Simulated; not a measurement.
# The self-interstitial S_i (4-fold void) in CdS (F-43m) at charge −1, part 2 of 2

Aim: the structure, spin and electronic states of S_i (4-fold void) in CdS (F-43m) with charge −1. The model is a cell of 54 host atoms with 1 S put in.

Plane-wave PAW DFT, r2SCAN; relaxation and single points of a defect supercell at fixed charge in a uniform background.

So far: Starting point; Relaxation, r2SCAN.

## 2. Relaxation, r2SCAN (continued)

Level of this step: plane-wave PAW DFT, r2SCAN; relaxation of all atoms of a defect supercell at fixed charge in a uniform background; PAW set soft_1.

The steps of the relaxation (22 of 23):

| step | energy less that of the first step (eV) | largest force component (eV/Å) |
| --- | --- | --- |
| 1 | 0.0000 | 2.1530 |
| 2 | -1.2668 | 0.3753 |
| 3 | -1.4221 | 0.4183 |
| 4 | -1.4346 | 0.2852 |
| 5 | -1.4403 | 0.2034 |
| 6 | -1.4864 | 0.0394 |
| 7 | -1.4876 | 0.0286 |
| 8 | -1.4892 | 0.0515 |
| 9 | -1.5020 | 0.1002 |
| 10 | -1.5007 | 0.2247 |
| 11 | -1.5133 | 0.1285 |
| 13 | -1.5212 | 0.0451 |
| 14 | -1.5224 | 0.0125 |
| 15 | -1.5226 | 0.0115 |
| 16 | -1.5227 | 0.0103 |
| 17 | -1.5228 | 0.0090 |
| 18 | -1.5297 | 0.1109 |
| 19 | -1.5632 | 0.1972 |
| 20 | -1.5966 | 0.1783 |
| 21 | -1.6139 | 0.1465 |
| 22 | -1.6258 | 0.0387 |
| 23 | -1.6268 | 0.0166 |

Relaxation step 10 was tried and not accepted.

The atoms that moved most (Å, from the sites as typed, ahead of the random displacement, the mean shift of all atoms taken out):

| atom | dx | dy | dz | length |
| --- | --- | --- | --- | --- |
| S55 | 0.151 | -0.007 | 0.796 | 0.810 |
| S16 | -0.519 | 0.438 | 0.374 | 0.775 |
| Cd5 | 0.331 | -0.299 | -0.266 | 0.519 |
| Cd17 | 0.189 | 0.147 | 0.393 | 0.460 |
| Cd35 | -0.260 | 0.285 | -0.102 | 0.400 |
| S54 | 0.336 | -0.123 | -0.151 | 0.388 |
| S52 | 0.124 | -0.312 | -0.069 | 0.343 |
| Cd13 | -0.077 | -0.104 | 0.316 | 0.342 |

The largest force component ends at 0.0166 eV/Å, within the tolerance of 0.02 eV/Å. The energy fell by 1.63 eV, counted from the randomly displaced start.

Neighbours of S55 at the end:

| atom | distance (Å) |
| --- | --- |
| Cd5 | 2.448 |
| Cd35 | 2.640 |
| S16 | 2.643 |
| Cd13 | 2.688 |
| Cd17 | 2.699 |
| S54 | 3.267 |
| S12 | 3.323 |
| S52 | 3.358 |
| S10 | 3.410 |

## 3. Levels and charges at this geometry

Defect states can disperse in a cell of this size, so the energy is taken again at a 2×2×2 shifted mesh, on the relaxed structure. This run also reports how far each state near the gap is spread, and the spin density at the nuclei.

The sampling is now a 2×2×2 shifted mesh.

qm1_M1.point/input.yaml

```yaml
crystal:
  checkpoint: "../qm1_M1.relax.run"
  host: checkpoint
total_charge: -1
basis:
  ecutwfc: 500
  xc_grid: 2
hamiltonian:
  xc: r2scan
  pseudopotentials: { kind: paw, paw: { folder: soft_1 } }
kpoints:
  mp_grid: { grid: [2, 2, 2], shift: [0.5, 0.5, 0.5] }
magnetization:
  spin_polarized: true
  initial_magnetization: 1
  spin_locking: { lock_magnetization: hard }
scf:
  occupations: { method: fermi_dirac, width: 0.01 }
  max_iter: 60
output:
  forces: true
  eigenvalues: true
  charged_corrections:
    epsilon: 6.49
    static_epsilon: 10.34
    defect_position: [0.083333, 0.75, 0.75]
  eigenstates: { localisation: true }
  populations: true
  efg: {}
  band_densities: [{ bands: [v1, v1] }, { bands: [c1, c1] }]
  write_density: true
  write_potential: true
  volumetric_format: npy
checkpoint:
  read: "../qm1_M1.relax.run"
  write: "../qm1_M1.point.run"
  compress: false
  write_wavefunctions: false
  write_every: 100000
```

Started as:

```
> dft run input.yaml --threads 6 --pin off --max-ram 37683MiB --backend cuda --events-out ev --progress --plain --runs-dir out
```

Numbers of over 12 decimals in the logs are rounded to 6 here.

Log:

```text
[...]
crystal.checkpoint: the structure is that of <dir>, a `relax` run, at its step 23: its result, under r2scan at a charge of -1 e; 55 atoms read, 0 with a starting moment; crystal.structure_sha256 for this input is
Cd: output.efg is read without spin–orbit coupling, which moves field gradients at and beside such atoms by some per cent and up to a factor of two; PAW files take it under magnetization.noncollinear and magnetization.spin_orbit
[...]
concurrent solve slots: 4 of 6 are kept, ahead of what memory takes: no pass of the eigensolver takes more rounds on 4
[...]
GPU FFT provider: cuFFT
GPU libraries: cuBLAS 13.8.2, cuFFT 12.4.0, cuSOLVER 12.3.4
Crystal: 55 atoms, lattice volume = 1371.338 Å³
Basis set: ecut = 500 eV, 34717 PW (Γ), exchange–correlation on 192×192×192 points (8 copies of the dense FFT grid, shifted against one another)
Bands: 426, of which v1, the nominal top of the filled ones, is band 355 counted from 1 (354 counted from 0)
Symmetry: 1 space group operations
[...]
k-points: 4 of 8 (time reversal used)
[...]
Stability of the state it starts from, as read at its close in the collinear treatment: not read, because the mixer in use, unlike msr1, does not test its closes by its own steps (another_mixer); its run was given moments
Starting moments: Σ|m| = 1 μB on 55 of 55 sites; this step starts from the density that it was given
[...]
GPU buffer pool allocated for 884736 grid points (all kernels)
[...]
SCF iter  11: F=-248638.102934 eV  HF=-248638.102934 eV  |F-HF|=1.73e-8  |Δ(HF+E_count)|=   9.08e-9  Δρ=7.47e-7 (↑7.43e-7 ↓7.47e-7)  dr2=2.52e-8  dr2_τ=2.97e-10  dr2_m=4.78e-10  M=1.000 μB ∫|m|=1.171 μB  ethr=9.59e-12  ⟨swp⟩=12.4  Hψ=30672  notcnv=0
SCF 1 converged in 11 iterations: F = -248638.102934 eV  dr2 = 2.52e-8
[...]
this state was not tested for a lower state beside it, because the mixer in use, unlike msr1, does not test its closes by its own steps (another_mixer; see scf.mixing.algorithm and scf.lower_state_search)
SCF converged after 11 iterations
Magnetization: 1.0000 μB (355.0000 up, 354.0000 down)
Absolute magnetization: 1.1743 μB (∫|ρ↑−ρ↓|, with the PAW one-centre terms)
[...]
Per-site moments (μB) at R_I (Å): [(0.000835087, 1.026538), (4.423442570874692e-5, 1.039290), (0.00059265, 1.029655), [... 52 left out ...]
Free energy (F): -248638.102934 eV
[...]
Internal energy: -248638.102934 eV  (E = F + TS)
E sigma→0 (E₀):  -248638.102934 eV
Fermi energy:    8.108439 (↑ 8.121146, ↓ 7.822801) eV
[...]
--- Forces (eV/Å), atoms counted from 1 ---
  atom   1  Cd     0.02289199     0.01466911     0.01145719
  atom   2  S     -0.01942406    -0.02843064     0.00087488
  [... 2 atoms left out ...]
  atom   5  Cd     0.00278799     0.05047625     0.02541231
  [... 4 atoms left out ...]
  atom  10  S     -0.01969315    -0.04106838    -0.03924360
  [... 1 atom left out ...]
  atom  12  S     -0.00029575    -0.00598183    -0.00702729
  atom  13  Cd     0.03704014     0.02123706     0.03015303
  [... 3 atoms left out ...]
  atom  17  Cd     0.00649185     0.01060709     0.01303063
  [... 17 atoms left out ...]
  atom  35  Cd     0.02579970     0.02679545     0.01001832
  [... 12 atoms left out ...]
  atom  48  S     -0.03254432    -0.03816461    -0.05336775
  [... 3 atoms left out ...]
  atom  52  S     -0.03430170    -0.02034437    -0.02339688
  [... 1 atom left out ...]
  atom  54  S      0.01245043     0.01492626     0.02355507
  atom  55  S     -0.02926275    -0.02098782    -0.00095696
  max |Σ_I F_I| component: 7.79e-4 eV/Å
--- PAW observables at the nuclei: V_zz in 10²¹ V/m², potentials from the cell's mean, atoms counted from 1 ---
  [... 8 lines on atoms farther from the defect left out ...]
  atom   5  Cd V_zz =   +13.329104   η = 0.8095   by run symmetry: allowed
            electrostatic potential = -7704.371153 V   contact ρ = 1092716.157445 e/Å³   contact ρ_s (e/Å³): all electrons -0.473789, valence -0.460934
  [... 8 lines on atoms farther from the defect left out ...]
  atom  10  S  V_zz =    +2.686435   η = 0.9455   by run symmetry: allowed
[...]
atom  12  S  V_zz =    -3.336362   η = 0.7429   by run symmetry: allowed
[...]
atom  13  Cd V_zz =    +3.779804   η = 0.4947   by run symmetry: allowed
[...]
atom  17  Cd V_zz =    +3.732789   η = 0.7522   by run symmetry: allowed
[...]
atom  35  Cd V_zz =    -6.383264   η = 0.8051   by run symmetry: allowed
[...]
atom  48  S  V_zz =    -2.651483   η = 0.1418   by run symmetry: allowed
[...]
atom  52  S  V_zz =    +3.606180   η = 0.9328   by run symmetry: allowed
[...]
atom  54  S  V_zz =    -4.071596   η = 0.8754   by run symmetry: allowed
[...]
atom  55  S  V_zz =   +12.654547   η = 0.6142   by run symmetry: allowed
[...]
--- Charged-cell corrections in eV (Makov–Payne, q = -1.000 e, ε = 6.490 of the electrons, 10.340 with the ions) ---
[...]
E_corr1          = +0.288404  (monopole, q²α_M/2εL)
  F Makov-Payne    = n/a  (the rows are of the electrons' constant alone; dft place-levels tells what screens the charge)
[...]
--- Band table (eV; the first three rows and the last of 8) ---
[...]
[... further k-points left out ...]
--- Löwdin populations: 55 sites ---
  site symbol       q [e]    m [muB]
     0     Cd     18.7054     0.0011
     1      S      7.1145    -0.0000
  [... 2 atoms left out ...]
     4     Cd     18.7154    -0.0022
  [... 4 atoms left out ...]
     9      S      7.1111     0.0027
  [... 1 atom left out ...]
    11      S      7.1084     0.0080
    12     Cd     18.7016     0.0070
  [... 3 atoms left out ...]
    16     Cd     18.7030     0.0038
  [... 17 atoms left out ...]
    34     Cd     18.6887    -0.0002
  [... 12 atoms left out ...]
    47      S      7.1167     0.0246
  [... 3 atoms left out ...]
    51      S      7.1231     0.0106
  [... 1 atom left out ...]
    53      S      7.1186     0.0247
    54      S      6.9038     0.3999
  spilling = 0.007265 (of n_electrons = 709.000000)
--- Band densities, each state counted as filled ---
  window                                       electrons  max residual (eV)  cut levels
  bands: [v1, v1]                    1.000000 + 1.000000             3.5e-4           0
  bands: [c1, c1]                    1.000000 + 1.000000             2.5e-4           0
```

Wall time 29 s (1 × NVIDIA H100 80GB HBM3 with 6 threads of AMD EPYC 7R13 (Zen 3), shared host); peak memory 3.9 GiB; 2.1 min of CPU time.

Reading the cycles: dr2 is the Hartree energy of the density residual (eV), the measure of convergence; HF is the Harris–Foulkes estimate of the energy, which meets the free energy F at convergence.

Under r2SCAN at a 2×2×2 shifted mesh the largest force component on this structure is 0.08 eV/Å.

From eigenstates.tsv, first k-point; energies on the run's zero. The participation number counts the atoms that a state is spread over, of 55; bands count from 0.

| spin | band | energy (eV) | occupation | participation | largest share on | share |
| --- | --- | --- | --- | --- | --- | --- |
| down | 348 | 6.098 | 1.00 | 26.1 | S16 | 0.12 |
| down | 349 | 6.160 | 1.00 | 27.8 | S34 | 0.09 |
| down | 350 | 6.388 | 1.00 | 34.1 | S44 | 0.06 |
| down | 351 | 6.427 | 1.00 | 29.3 | S16 | 0.10 |
| down | 352 | 6.938 | 1.00 | 4.8 | S55 | 0.42 |
| down | 353 | 6.984 | 1.00 | 6.6 | S55 | 0.33 |
| down | 354 | 8.454 | 0.00 | 52.3 | S16 | 0.04 |
| down | 355 | 8.747 | 0.00 | 5.3 | S16 | 0.33 |
| down | 356 | 9.674 | 0.00 | 50.1 | Cd31 | 0.03 |
| down | 357 | 9.924 | 0.00 | 42.8 | Cd9 | 0.06 |
| down | 358 | 10.022 | 0.00 | 38.6 | Cd43 | 0.07 |
| up | 349 | 6.123 | 1.00 | 31.0 | S34 | 0.08 |
| up | 350 | 6.362 | 1.00 | 34.1 | S28 | 0.06 |
| up | 351 | 6.399 | 1.00 | 35.1 | S16 | 0.06 |
| up | 352 | 6.802 | 1.00 | 5.1 | S55 | 0.40 |
| up | 353 | 6.870 | 1.00 | 6.6 | S55 | 0.33 |
| up | 354 | 7.724 | 1.00 | 4.4 | S16 | 0.34 |
| up | 355 | 8.479 | 0.00 | 52.9 | Cd27 | 0.03 |
| up | 356 | 9.663 | 0.00 | 50.2 | Cd31 | 0.03 |
| up | 357 | 9.918 | 0.00 | 43.2 | Cd9 | 0.06 |
| up | 358 | 10.011 | 0.00 | 37.8 | Cd43 | 0.07 |
| up | 359 | 10.044 | 0.00 | 37.6 | Cd51 | 0.09 |

Under r2SCAN at the first k-point of a 2×2×2 shifted mesh, the highest filled state is spin up, spread over 4 of 55 atoms, and the lowest empty one, 0.73 eV above it, is spin down, spread over 52 of 55 atoms.

Löwdin populations of the atoms near the centre, and their excess over far atoms of the same element, which can also hold differences between inequivalent host sites (the log counts sites from 0):

| atom | distance from the centre (Å) | electrons | excess |
| --- | --- | --- | --- |
| S55 | 0.81 | 6.904 | -0.213 |
| Cd17 | 2.13 | 18.703 | -0.007 |
| Cd13 | 2.26 | 18.702 | -0.008 |
| Cd5 | 2.80 | 18.715 | 0.006 |
| Cd35 | 2.81 | 18.689 | -0.021 |
| S48 | 2.87 | 7.117 | 0.000 |
| S10 | 3.16 | 7.111 | -0.005 |
| S12 | 3.19 | 7.108 | -0.008 |

The largest moments in the atoms' spheres: S16 0.33, S55 0.28, S48 0.02, S54 0.02, S32 0.02, S34 0.01 μB.

Contact couplings A = (2/3) μ0 ge μB gN μN ρs / (2S h), for each element's most abundant magnetic isotope:

| atom | isotope | distance from the centre (Å) | contact spin density (e/Å³) | A (MHz) |
| --- | --- | --- | --- | --- |
| S16 | 33S | 3.38 | 2.01 | 102.1 |
| S55 | 33S | 0.81 | 1.82 | 92.9 |
| Cd23 | 111Cd | 4.78 | -0.555 | 78.3 |
| Cd13 | 111Cd | 2.26 | 0.489 | -69.0 |
| Cd5 | 111Cd | 2.80 | -0.474 | 66.8 |
| Cd21 | 111Cd | 4.83 | -0.451 | 63.6 |
| Cd35 | 111Cd | 2.81 | -0.323 | 45.6 |
| Cd7 | 111Cd | 4.79 | 0.279 | -39.3 |
| Cd17 | 111Cd | 2.13 | 0.232 | -32.7 |
| Cd37 | 111Cd | 5.10 | 0.210 | -29.6 |

Spin density in the bc plane at fractional x = 0.083, through the centre, with atoms of S within 0.45 Å of it.

Values in units of 1e-2 e/Å³, 13 rows by 16 columns, each cell a mean:
```
 0.0  0.0  0.0  0.0  0.0  0.0  0.0  0.0  0.0  0.1  0.2  0.1  0.0  0.0  0.0  0.0
 0.0  0.0  0.0  0.0  0.0  0.0  0.0  0.0  0.0  0.0  0.3  0.5  0.1 -0.1  0.0  0.0
 0.0  0.0  0.0  0.0  0.0  0.0  0.0  0.0  0.0  0.0  0.5  3.8  6.0  0.1  0.0  0.0
 0.0  0.0  0.0  0.0  0.0  0.0  0.0  0.0  0.0  0.0  0.2  2.1  9.8  2.0  0.7  0.0
-0.1  0.0  0.0  0.0  0.0  0.0  0.0  0.0  0.0  0.0  0.0  0.0  0.0 -0.1  1.1  0.1
-0.1  0.0  0.0  0.0  0.0  0.0  0.0  0.0  0.0  0.0  0.0  0.0  0.0 -0.1  0.1  0.0
 0.0  0.0  0.0  0.0  0.0  0.0  0.0  0.0  0.0  0.0  0.0  0.0  0.0  0.0  0.0  0.0
 0.0  0.0  0.0  0.0  0.0  0.0  0.0  0.0  0.0  0.0  0.0  0.0  0.0  0.0  0.0  0.0
 0.0  0.0  0.0  0.0  0.0  0.0  0.0  0.0  0.0  0.0  0.0  0.0  0.0  0.0  0.0  0.0
 0.0  0.0  0.0  0.0  0.0  0.0  0.0  0.0  0.0  0.0  0.0  0.0  0.0  0.0  0.0  0.0
 0.0  0.0  0.0  0.0  0.0  0.0  0.0  0.0  0.0  0.0  0.0  0.0  0.0  0.0  0.0  0.0
 0.0  0.0  0.0  0.0  0.0  0.0  0.0  0.0  0.0  0.0  0.0  0.0  0.0  0.0  0.0  0.0
 0.0  0.0  0.0  0.0  0.0  0.0  0.0  0.0  0.0  0.0  0.0  0.0  0.0  0.0  0.0  0.0
```
Columns run along b (12.5 Å), rows up along c (12.5 Å). Atoms in or near the plane, at fractional coordinates: S at (0.80, 0.71).

Valence density in the bc plane at fractional x = 0.083, through the centre, with atoms of S within 0.45 Å of it. It is the smooth field of the valence electrons, not physical close to the nuclei.

Ten steps, logarithmic in the rise over the least value, from '0' (0.0 e/Å³) to '9' (3.9 e/Å³), each cell a mean:
```
53210012356764210012468975210012456
54211111235654311111257996421011245
33211111112333211111124565421100122
11110111111111111111112234443210001
00000011110000000011111234565431000
00000011111100000011222235677754210
00000012333321000012345444676776421
10000012356542100012468875566776532
21100011346764211111358997444555433
21111111234554321111235787532233322
11101111112333221111112344321111111
00000111111111111112111111111000000
00000011111000000111111000000000000
00000011111100000011221100000011110
10000012233210000012343210000112332
32100012355532100013566531000123454
53210011356764210012467753100012456
54311111235664311111245653211111345
33211111112343221111122332211111123
11111111111111111111111111111111111
00000011110000000111111000000011100
00000011111100000011111000000011111
11000012333210000012233210000112332
32100012355532100012456542100123454
```
Columns run along b (12.5 Å), rows up along c (12.5 Å). Atoms in or near the plane, at fractional coordinates: S at (0.80, 0.71).

Electrostatic potential energy in the bc plane at fractional x = 0.083, through the centre, with atoms of S within 0.45 Å of it. With pseudopotentials it is smooth inside the atoms' cores, unlike the true potential.

Ten even steps from '0' (-10 eV) to '9' (12 eV), each cell a mean:
```
47899999740026899998610004899998632
56899999874235799999851001689999865
78899999998777899999986323689999998
99999999999988999999999877889999999
99999999999999999999999998546899999
99999999999999999999888997200159999
99999998877789999998754578400005899
99999998742368999998620015741004788
88999999851015899999840000588667888
88999999985325799999974100489999998
99999999998777899999998765789999999
99999999999998999999999998899999999
99999999999999999999999999999999999
99999999999999999999999999999999999
99999998877899999988767899999998888
78999998753478999987422478999998655
47899999741026899998620047999998632
46899999874225799999863247899999864
77899999998767899999998778899999988
99999999999988999999999999999999999
99999999999999999999999999999999999
99999999999999999999999999999999999
89999998877889999999877899999998878
78999998743468999998632368999987645
```
Columns run along b (12.5 Å; values clipped at the 3rd and 97th percentile), rows up along c (12.5 Å). Atoms in or near the plane, at fractional coordinates: S at (0.80, 0.71).

From the caveats of place-levels on the r2SCAN run of this state at a 2×2×2 shifted mesh, each cut to its opening words:

- charge −1 (1 μB): the far atoms show a dipole or second moment of the defect's charge, for which the correction takes or leaves out 0.108 eV: further moments aren't read, and [...]
- charge −1 (1 μB): flagged: stability check not made

## 4. What came out

| Quantity | Value |
| --- | --- |
| charge | −1 |
| total moment | 1.00 μB, locked in the input |
| energy gained in the first finished relaxation of this state as set up | 1.63 eV, from the start as set up |
| largest displacement from the places given at the start | 0.81 Å |
| neighbours of S55 | Cd 2.45, Cd 2.64, S 2.64, Cd 2.69, Cd 2.70, S 3.27, S 3.32 Å |
| highest filled state at the first k-point | spin up, spread over 4 of 55 atoms |
| lowest empty state at the first k-point | 0.73 eV above it, spin down, spread over 52 of 55 atoms |
| largest moment in an atom's sphere | 0.33 μB on S16 |
| largest contact hyperfine coupling | 102 MHz (33S, S16) |

In words: At charge −1 the cell relaxes by 1.63 eV from its start (a figure that depends in part on that start) in its first finished relaxation; after the last one (r2SCAN) atoms stand up to 0.81 Å from the places given at the start; at the first k-point the highest filled state is spread over 4 of 55 atoms and the lowest empty one lies 0.73 eV above it. place-levels (r2SCAN) holds charge −1 at 1 μB, and puts (0/−1) at 2.67 eV (no change of the lowest state) and (−1/−2) at 1.71 eV (with band filling) (no change of the lowest state) above the valence top, with a gap of 1.54 eV. The energy fell by 1.627 eV from the randomly displaced start; against the sites as typed, S55 ends farthest off, by 0.81 Å, once the mean shift is taken out. S55 ends 0.81 Å from where it was put, so the defect's name tells the start alone. Against a neutral run at the same places, place-levels reads the difference in charge as narrow (1.75 Å where it is widest against the cell, wide from 1.76 Å); the carrier so read can be that of either run. Keep in mind: r2SCAN makes the gap too small and tends to spread out bound carriers; spin–orbit coupling, which can matter with heavy atoms, is left out.

[Logs are printed without paths, hosts, clocks, repeated set-up lines and the standing remarks that a program may print on its own settings, such as how far it seeks lower states.]

[Hosts, paths, dates, database ids (printed as entryN), source tags and the programs' standing remarks are cut or masked in the printed files.]

[A defect's name tells the site on which it was built; relaxed atoms can leave that site.]

[For some hosts the program warned that the k-mesh of the response run may be too coarse for force constants and the static dielectric constant; such warnings are not shown here.]
